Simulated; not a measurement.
# S_i (4-fold void) in CdS (F-43m), charge +1, part 2 of 2

Aim: the structure, spin and electronic states of S_i (4-fold void) in CdS (F-43m) with charge +1. The model is a cell of 54 host atoms with 1 S put in.

Plane-wave PAW DFT, r2SCAN; relaxation and single points of a defect supercell at fixed charge in a uniform background.

So far: Starting point; Relaxing the atoms, r2SCAN.

### 2. Relaxing the atoms, r2SCAN (continued)

Level of this step: plane-wave PAW DFT, r2SCAN; relaxation of all atoms of a defect supercell at fixed charge in a uniform background; PAW set soft_1.

The steps of the relaxation (22 of 24):

```csv
step,energy less that of the first step (eV),largest force component (eV/Å)
1,0.0000,1.2959
2,-0.8428,0.1933
3,-0.9207,0.0768
4,-0.9478,0.1768
5,-0.9792,0.3110
6,-1.0885,0.8419
8,-1.7924,1.6014
9,-2.1021,1.4249
10,-2.3330,1.0972
11,-2.5832,0.5663
12,-2.7318,0.2425
13,-2.8117,0.1075
14,-2.8479,0.0869
15,-2.8327,0.2597
16,-2.8565,0.0575
17,-2.8582,0.0714
19,-2.8729,0.4028
20,-2.8895,0.2927
21,-2.9193,0.0530
22,-2.8905,0.1683
23,-2.9271,0.0220
24,-2.9273,0.0121
```

Relaxation steps 15, 22 were tried and not accepted.

The atoms that moved most (Å, from the sites as typed, ahead of the random displacement, the mean shift of all atoms taken out):

```csv
atom,dx,dy,dz,length
S55,0.681,0.399,2.170,2.309
S16,-0.711,0.387,0.701,1.071
Cd5,0.204,-0.312,-0.222,0.433
Cd35,-0.187,0.268,-0.274,0.427
Cd21,-0.178,-0.333,0.171,0.415
Cd23,0.199,0.239,0.156,0.348
S12,0.031,0.076,-0.122,0.147
Cd9,0.011,-0.111,-0.048,0.121
```

The largest force component ends at 0.0121 eV/Å, within the tolerance of 0.02 eV/Å. The energy fell by 2.93 eV, counted from the randomly displaced start.

Neighbours of S55 at the end:

```csv
atom,distance (Å)
S16,2.025
Cd5,2.567
Cd35,2.865
Cd23,2.903
S54,3.222
S18,3.529
S12,3.538
Cd13,3.942
Cd1,3.949
```

Among the atoms that came to bonding distance: S16–S55 2.03 Å (from 2.94).

### 3. Single point

Defect states can disperse in a cell of this size, so the energy is taken again at a 2×2×2 shifted mesh, on the relaxed structure. This run also reports how far each state near the gap is spread, and the spin density at the nuclei.

The sampling is now a 2×2×2 shifted mesh.

qp1_M1.point/input.yaml reads:

```yaml
crystal:
  checkpoint: "../qp1_M1.relax.run"
  host: checkpoint
total_charge: 1
basis:
  ecutwfc: 500
  xc_grid: 2
hamiltonian:
  xc: r2scan
  pseudopotentials: { kind: paw, paw: { folder: soft_1 } }
kpoints:
  mp_grid: { grid: [2, 2, 2], shift: [0.5, 0.5, 0.5] }
magnetization:
  spin_polarized: true
  initial_magnetization: 1
  spin_locking: { lock_magnetization: hard }
scf:
  occupations: { method: fermi_dirac, width: 0.01 }
  max_iter: 60
output:
  forces: true
  eigenvalues: true
  charged_corrections:
    epsilon: 6.49
    static_epsilon: 10.34
    defect_position: [0.083333, 0.75, 0.75]
  eigenstates: { localisation: true }
  populations: true
  efg: {}
  band_densities: [{ bands: [v1, v1] }, { bands: [c1, c1] }]
  write_density: true
  write_potential: true
  volumetric_format: npy
  elf: true
checkpoint:
  read: "../qp1_M1.relax.run"
  write: "../qp1_M1.point.run"
  compress: false
  write_wavefunctions: false
  write_every: 100000
```

On the command line:

```sh
> dft run input.yaml --threads 6 --pin off --max-ram 37683MiB --backend cuda --events-out ev --progress --plain --runs-dir out
```

Numbers of over 12 decimals in the logs are rounded to 6 here.

The program printed:

```text
[...]
crystal.checkpoint: the structure is that of <dir>, a `relax` run, at its step 24: its result, under r2scan at a charge of 1 e; 55 atoms read, 0 with a starting moment; crystal.structure_sha256 for this input is
Cd: output.efg is read without spin–orbit coupling, which moves field gradients at and beside such atoms by some per cent and up to a factor of two; PAW files take it under magnetization.noncollinear and magnetization.spin_orbit
[...]
concurrent solve slots: 4 of 6 are kept, ahead of what memory takes: no pass of the eigensolver takes more rounds on 4
[...]
GPU FFT provider: cuFFT
GPU libraries: cuBLAS 13.8.2, cuFFT 12.4.0, cuSOLVER 12.3.4
Crystal: 55 atoms, lattice volume = 1371.338 Å³
Basis set: ecut = 500 eV, 34717 PW (Γ), exchange–correlation on 192×192×192 points (8 copies of the dense FFT grid, shifted against one another)
Bands: 425, of which v1, the nominal top of the filled ones, is band 354 counted from 1 (353 counted from 0)
Symmetry: 1 space group operations
[...]
k-points: 4 of 8 (time reversal used)
[...]
Stability of the state it starts from, as read at its close in the collinear treatment: not read, because the mixer in use, unlike msr1, does not test its closes by its own steps (another_mixer); its run was given moments
Starting moments: Σ|m| = 1 μB on 55 of 55 sites; this step starts from the density that it was given
[...]
GPU buffer pool allocated for 884736 grid points (all kernels)
[...]
SCF iter  13: F=-248654.078459 eV  HF=-248654.078459 eV  |F-HF|=2.40e-8  |Δ(HF+E_count)|=   3.97e-8  Δρ=6.80e-7 (↑6.80e-7 ↓6.68e-7)  dr2=2.39e-8  dr2_τ=1.85e-10  dr2_m=5.75e-10  M=1.000 μB ∫|m|=1.178 μB  ethr=1.01e-11  ⟨swp⟩=12.0  Hψ=29888  notcnv=0
SCF 1 converged in 13 iterations: F = -248654.078459 eV  dr2 = 2.39e-8
[...]
this state was not tested for a lower state beside it, because the mixer in use, unlike msr1, does not test its closes by its own steps (another_mixer; see scf.mixing.algorithm and scf.lower_state_search)
SCF converged after 13 iterations
Magnetization: 1.0000 μB (354.0000 up, 353.0000 down)
Absolute magnetization: 1.1774 μB (∫|ρ↑−ρ↓|, with the PAW one-centre terms)
[...]
Per-site moments (μB) at R_I (Å): [(1.4798012294420054e-5, 1.045141), (0.0059586, 1.016688), (7.654980514686364e-5, 1.038047), [... 52 left out ...]
Free energy (F): -248654.078459 eV
[...]
Internal energy: -248654.078459 eV  (E = F + TS)
E sigma→0 (E₀):  -248654.078459 eV
Entropy (-TS):   -0.000000 eV (-0.000 meV/atom)
Fermi energy:    6.759123 (↑ 7.484713, ↓ 6.759123) eV
[...]
--- Forces (eV/Å), atoms counted from 1 ---
  atom   1  Cd     0.00900989     0.02913701     0.01246527
  atom   2  S      0.01107011    -0.03823323    -0.02329420
  [... 2 atoms left out ...]
  atom   5  Cd    -0.01653532     0.01541935    -0.03312918
  [... 4 atoms left out ...]
  atom  10  S     -0.02354359    -0.02836226    -0.02645383
  [... 1 atom left out ...]
  atom  12  S     -0.00483917    -0.04054264    -0.01812886
  atom  13  Cd     0.04422856     0.00888723     0.03465751
  [... 3 atoms left out ...]
  atom  17  Cd     0.03647019     0.01261674     0.03431232
  [... 17 atoms left out ...]
  atom  35  Cd     0.00568159     0.03225591     0.00128775
  [... 12 atoms left out ...]
  atom  48  S     -0.02664203    -0.02384728    -0.02791657
  [... 3 atoms left out ...]
  atom  52  S     -0.02088460    -0.02956219    -0.01789918
  [... 1 atom left out ...]
  atom  54  S      0.02369136    -0.02356823    -0.04257566
  atom  55  S     -0.15070839     0.01059378     0.12782648
  max |Σ_I F_I| component: 2.29e-3 eV/Å
--- PAW observables at the nuclei: V_zz in 10²¹ V/m², potentials from the cell's mean, atoms counted from 1 ---
  [... 8 lines on atoms farther from the defect left out ...]
  atom   5  Cd V_zz =   +11.611948   η = 0.3110   by run symmetry: allowed
            electrostatic potential = -7704.132653 V   contact ρ = 1092715.102334 e/Å³   contact ρ_s (e/Å³): all electrons -0.341510, valence -0.315672
  [... 8 lines on atoms farther from the defect left out ...]
  atom  10  S  V_zz =    +1.822027   η = 0.1189   by run symmetry: allowed
[...]
atom  12  S  V_zz =    +2.089568   η = 0.5633   by run symmetry: allowed
[...]
atom  13  Cd V_zz =    -1.654257   η = 0.4213   by run symmetry: allowed
[...]
atom  17  Cd V_zz =    -1.569571   η = 0.9901   by run symmetry: allowed
[...]
atom  35  Cd V_zz =   +18.700004   η = 0.0781   by run symmetry: allowed
[...]
atom  48  S  V_zz =    +0.265866   η = 0.7946   by run symmetry: allowed
[...]
atom  52  S  V_zz =    +2.011118   η = 0.4189   by run symmetry: allowed
[...]
atom  54  S  V_zz =    -2.025303   η = 0.7210   by run symmetry: allowed
[...]
atom  55  S  V_zz =   -19.525970   η = 0.7922   by run symmetry: allowed
[...]
--- Charged-cell corrections in eV (Makov–Payne, q = +1.000 e, ε = 6.490 of the electrons, 10.340 with the ions) ---
[...]
E_corr1          = +0.288404  (monopole, q²α_M/2εL)
  F Makov-Payne    = n/a  (the rows are of the electrons' constant alone; dft place-levels tells what screens the charge)
[...]
--- Band table (eV; the first three rows and the last of 8) ---
[...]
[... further k-points left out ...]
--- Löwdin populations: 55 sites ---
  site symbol       q [e]    m [muB]
     0     Cd     18.6973    -0.0003
     1      S      7.0890     0.0077
  [... 2 atoms left out ...]
     4     Cd     18.7059    -0.0002
  [... 4 atoms left out ...]
     9      S      7.0920    -0.0006
  [... 1 atom left out ...]
    11      S      7.0739     0.0254
    12     Cd     18.6963    -0.0002
  [... 3 atoms left out ...]
    16     Cd     18.6954    -0.0000
  [... 17 atoms left out ...]
    34     Cd     18.7049     0.0005
  [... 12 atoms left out ...]
    47      S      7.0989    -0.0001
  [... 3 atoms left out ...]
    51      S      7.0910     0.0103
  [... 1 atom left out ...]
    53      S      7.0927     0.0009
    54      S      6.3344     0.4261
  spilling = 0.007102 (of n_electrons = 707.000000)
--- Band densities, each state counted as filled ---
  window                                       electrons  max residual (eV)  cut levels
  bands: [v1, v1]                    1.000000 + 1.000000             4.1e-5           0
  bands: [c1, c1]                    1.000000 + 1.000000             5.0e-4           0
```

It took 30 s on 1 × NVIDIA H100 80GB HBM3 with 6 threads of AMD EPYC 7R13 (Zen 3), shared host; peak memory 3.9 GiB.

Under r2SCAN at a 2×2×2 shifted mesh the largest force component on this structure is 0.15 eV/Å, so it isn't at rest in these settings.

States next to the filling edge at the first k-point, on the run's own zero (eigenstates.tsv). The participation number counts the atoms that a state is spread over, of 55; bands count from 0.

```csv
spin,band,energy (eV),occupation,participation,largest share on,share
down,347,5.972,1.00,36.8,S24,0.05
down,348,6.040,1.00,36.5,S44,0.05
down,349,6.079,1.00,37.5,S24,0.04
down,350,6.359,1.00,27.6,S16,0.09
down,351,6.413,1.00,35.6,S20,0.04
down,352,6.467,1.00,12.7,S16,0.18
down,353,6.919,0.00,3.5,S16,0.38
down,354,8.491,0.00,52.9,Cd23,0.03
down,355,9.655,0.00,48.1,Cd23,0.06
down,356,9.948,0.00,38.0,Cd23,0.08
down,357,9.971,0.00,36.3,Cd35,0.10
up,348,5.968,1.00,36.2,S24,0.05
up,349,6.038,1.00,32.0,S12,0.06
up,350,6.072,1.00,37.4,S44,0.04
up,351,6.303,1.00,13.5,S16,0.17
up,352,6.407,1.00,35.2,S38,0.04
up,353,6.420,1.00,35.1,S16,0.06
up,354,8.486,0.00,52.9,Cd23,0.03
up,355,9.648,0.00,47.4,Cd23,0.06
up,356,9.931,0.00,36.9,Cd23,0.09
up,357,9.961,0.00,36.1,Cd35,0.10
up,358,9.993,0.00,35.6,S16,0.05
```

Under r2SCAN at the first k-point of a 2×2×2 shifted mesh, the highest filled state is spin down, spread over 13 of 55 atoms, and the lowest empty one, 0.45 eV above it, is spin down, spread over 4 of 55 atoms.

Löwdin populations of the atoms near the centre, and their excess over far atoms of the same element, which can also hold differences between inequivalent host sites (the log counts sites from 0):

```csv
atom,distance from the centre (Å),electrons,excess
S55,2.31,6.334,-0.761
Cd17,2.58,18.695,-0.004
Cd13,2.59,18.696,-0.003
Cd35,2.68,18.705,0.006
Cd5,2.74,18.706,0.007
S10,2.91,7.092,-0.003
S54,2.96,7.093,-0.003
S52,2.99,7.091,-0.004
```

The largest moments in the atoms' spheres: S16 0.21, S55 0.20, S34 0.03, S18 0.02, S12 0.02, S28 0.02 μB.

Contact couplings A = (2/3) μ0 ge μB gN μN ρs / (2S h), for each element's most abundant magnetic isotope:

```csv
atom,isotope,distance from the centre (Å),contact spin density (e/Å³),A (MHz)
Cd23,111Cd,5.15,-0.611,86.2
Cd35,111Cd,2.68,-0.471,66.5
Cd21,111Cd,5.18,-0.353,49.8
Cd5,111Cd,2.74,-0.342,48.2
S16,33S,3.72,0.542,27.6
S55,33S,2.31,0.531,27.0
Cd37,111Cd,4.88,-0.0706,10.0
S34,33S,6.52,0.149,7.6
Cd31,111Cd,4.89,-0.0532,7.5
S18,33S,5.10,0.146,7.4
```

Spin density in the ac plane at fractional y = 0.750, through the centre.

Ten even steps from '0' (-0.42 × 1e-2 e/Å³) to '9' (1.96 × 1e-2 e/Å³), each cell a mean:
```
11111111111111111111111111111111111
11111111111111111111111111111111111
11111111111111111111111111111111111
11112111111111111111111111111111111
11223332111111111111111111111111111
11223577521111111111111111111111111
11123579852111111111111111111111111
11112346641011111111111111111111111
11111222210001111111111111111111111
11111111110134321111111111111111111
11111111111257852111111111111111111
11111111111246763211111111111111111
11111111111223443211111111111111111
11111111111112222211111111111111111
11111111111111111111111111111111111
11111111111111111111111111111111111
11111111111111111111111111111111111
11111111111111111111111111111111111
11111111111111111111111111111111111
11111111111111111111111111111111111
11111111111111111111111111111111111
11111111111111111111111111111111111
11111111111111111111111111111111111
11111111111111111111111111111111111
```
Columns run along a (12.5 Å), rows up along c (12.5 Å).

ELF in the ac plane at fractional y = 0.750, through the centre. It is the smooth field of the valence electrons, not physical close to the nuclei.

Ten even steps from '0' (0.01) to '9' (0.32), each cell a mean:
```
54210012356653210123467653111123567
54311111234554212222345653212222345
43211111112333212343223443223442223
22100011100112111344211122112454211
00000233320000000122210000000122210
00001479963100000112221000000122221
21000268864210000123343310000233443
43100023433211000124555432000134565
64211111122222210013466643110123567
54322332112235641011245543212222345
43222466311136863111123333212442223
12111356521013552111111121112344211
00000122321000111011110000000122210
00000012221100000012221000000122221
21000123333321000123343210000233443
43100023456542100134566532000134565
64311112457754211123467643111123567
54321222235654322222345543222322345
43322343223343222443223443223553223
22111244321122111344311122112454211
00000112211000000122210000001123210
00000012221100000112221000000122221
21000123333321000123443310000233333
43100023455542100134566532000134565
```
Columns run along a (12.5 Å), rows up along c (12.5 Å).

Valence density in the ac plane at fractional y = 0.750, through the centre. It is the smooth field of the valence electrons, not physical close to the nuclei.

Ten steps, logarithmic in the rise over the least value, from '0' (0.0 e/Å³) to '9' (1.1 e/Å³), each cell a mean:
```
86421124689986422235799975322245799
86532223457876432223578875432234578
55433222334555433233345555333333345
33322333322233222223222333222233222
11112344432111111223221111111233221
10001345554210001233433210001234432
32101245665421001235665431001245665
64211134566543211235788753211246898
86422123456655432234689975322235799
86532222334555543323467875432234578
55433332223345554332345554333333345
33222233221223443332222233222233222
11111223321111222233221111111223221
10000123433210001233432100001234432
32100134566431001245665421001245665
64211135788764211246788753111246888
86432224689986422235799975322235799
87532223467886432223578875432234578
55433333334555433333345555433333345
33322233222333222233222333222333222
11111223322111111223221111112233221
10000123443210001233433210001234432
32100134566532001245665421001345665
64211135688764211245788753111246888
```
Columns run along a (12.5 Å), rows up along c (12.5 Å).

From the caveats of place-levels on the r2SCAN run of this state at a 2×2×2 shifted mesh, each cut to its opening words:

- charge +1 (1 μB): the width of its charge, or of the change of it in a vertical transition, is not read, and a band state would take no correction: the longest wave of the two [...]
- charge +1 (1 μB): its alignment with the host at atomic sites is doubtful: a part of the defect, S at [0.3516, 0.8940, 0.5262], stands 3.72 Å off the defect's place or the [...]
- charge +1 (1 μB): the far atoms show a dipole or second moment of the defect's charge, for which the correction takes or leaves out 0.078 eV: further moments aren't read, and [...]
- charge +1 (1 μB): flagged: stability check not made

### 4. Summary of results

| Quantity | Value |
| --- | --- |
| charge | +1 |
| total moment | 1.00 μB, locked in the input |
| energy gained in the first finished relaxation of this state as set up | 2.93 eV, from the start as set up |
| largest displacement from the places given at the start | 2.31 Å |
| neighbours of S55 | S 2.03, Cd 2.57, Cd 2.86, Cd 2.90, S 3.22, S 3.53, S 3.54 Å |
| correction by place-levels, image charge and alignment (r2SCAN) | 0.30 eV |
| highest filled state at the first k-point | spin down, spread over 13 of 55 atoms |
| lowest empty state at the first k-point | 0.45 eV above it, spin down, spread over 4 of 55 atoms |

In words: At charge +1 the cell relaxes by 2.93 eV from its start (a figure that depends in part on that start) in its first finished relaxation; after the last one (r2SCAN) atoms stand up to 2.31 Å from the places given at the start; at the first k-point the highest filled state is spread over 13 of 55 atoms and the lowest empty one lies 0.45 eV above it. place-levels (r2SCAN) holds charge +1 at 1 μB, and puts (+1/0) at 0.41 eV above the valence top, with a gap of 1.54 eV. The energy fell by 2.927 eV from the randomly displaced start; against the sites as typed, S55 ends farthest off, by 2.31 Å, once the mean shift is taken out. S55 ends 2.31 Å from where it was put, so the defect's name tells the start alone. Limits: r2SCAN makes the gap too small and tends to spread out bound carriers; spin–orbit coupling, which can matter with heavy atoms, is left out; force components of up to 0.15 eV/Å remain in a run at the final settings.

[Logs are printed without paths, hosts, clocks, repeated set-up lines and the standing remarks that a program may print on its own settings, such as how far it seeks lower states.]

[Hosts, paths, dates, database ids (printed as entryN), source tags and the programs' standing remarks are cut or masked in the printed files.]

[A defect's name tells the site on which it was built; relaxed atoms can leave that site.]

[For some hosts the program warned that the k-mesh of the response run may be too coarse for force constants and the static dielectric constant; such warnings are not shown here.]
